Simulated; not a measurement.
# MnV (Pm-3m): vibrational entropy S against temperature, fitted and tested on a withheld row

System: MnV (Pm-3m), 1 Mn and 1 V in the cell. Cell as run: a = 2.837, b = 2.837, c = 2.837 Å, angles 90.0, 90.0, 90.0°, 2 atoms. From the study “MnV (Pm-3m): phonons and vibrational spectra”.

Method: DFT PBEsol, scalar-relativistic, plane waves, PAW; PAW set soft_1. Settings shared by all rows: cutoff 420 eV, 16×16×16 k-mesh, 4×4×4 q-mesh, Methfessel-Paxton occupations, smearing width 0.2 eV, PAW set soft 1. This run has no spin polarisation, although Mn and V can carry a moment. The phonon runs are without spin polarisation, although Mn and V often carries a moment. These are harmonic frequencies at zero temperature: anharmonic shifts, linewidths and thermal expansion are left out.

Harmonic thermodynamic functions per atom, from the density of states. Interpolated from a 4×4×4 q mesh.

Results; the value marked ? is withheld:

```csv
temperature (K),vibrational entropy S (J/mol-atom/K)
0,0.00
50,0.47
100,3.77
200,13.62
300,21.89
400,28.38
500,33.61
600,37.98
700,?
800,44.97
900,47.86
1000,50.45
```

**Question.** What vibrational entropy S should the row at temperature = 700 K hold? Fit a suitable law to the other rows.

**Law.** At high temperature the harmonic entropy is S = 3R [ln(T/θ₀) + 1] + b/T², with kθ₀ the geometric mean of ħω, so S − 3R ln T is a straight line in 1/T² (3R = 24.943 J/(mol K), T in K). Only rows from 300 K up are used. In symbols, S − 3R ln T = c0 + c1 (10⁴/T²), with vibrational entropy S in J/mol-atom/K.

**Fit.** Least squares on 7 rows: the means are 0.0399084 for 10⁴/T² and -121.41 for S − 3R ln T; the sums about the means are Sxx = 0.00797109 and Sxy = 0.116105. So c1 = Sxy/Sxx = 14.5657 and c0 = -121.41 − c1 × 0.0399084 = -121.991.

```csv
temperature (K),10⁴/T²,S − 3R ln T,computed,fit,computed − fit
300,0.11111,-120.3817,21.89,21.899,-0.009
400,0.0625,-121.0675,28.38,28.367,0.013
500,0.04,-121.4035,33.61,33.605,0.005
600,0.027778,-121.5812,37.98,37.975,0.005
800,0.015625,-121.7669,44.97,44.974,-0.004
900,0.012346,-121.8149,47.86,47.864,-0.004
1000,0.01,-121.8529,50.45,50.458,-0.008
```

The intercept is 3R (1 − ln θ₀), so θ₀ = exp(1 − c0/3R) = 362 K, or 251 cm⁻¹.

**Prediction.** At temperature = 700 K, 10⁴/T² = 0.020408, the fit gives S − 3R ln T = -121.6937, so the law predicts 41.712 J/mol-atom/K. The computed value is 41.71 J/mol-atom/K, within one unit of its last digit of the prediction. The row lies between fitted rows, so this is an interpolation.

Run time: 8.2 min on 4 threads of Arm Neoverse V1, shared host (DFPT phonons, PBEsol, MnV, 2 atoms, k-mesh 16×16×16, cutoff 420 eV, q-mesh 4×4×4).

[Logs are printed without paths, hosts, clocks, repeated set-up lines and the standing remarks that a program may print on its own settings, such as how far it seeks lower states.]

[Hosts, paths, dates, database ids (printed as entryN), source tags and the programs' standing remarks are cut or masked in the printed files.]
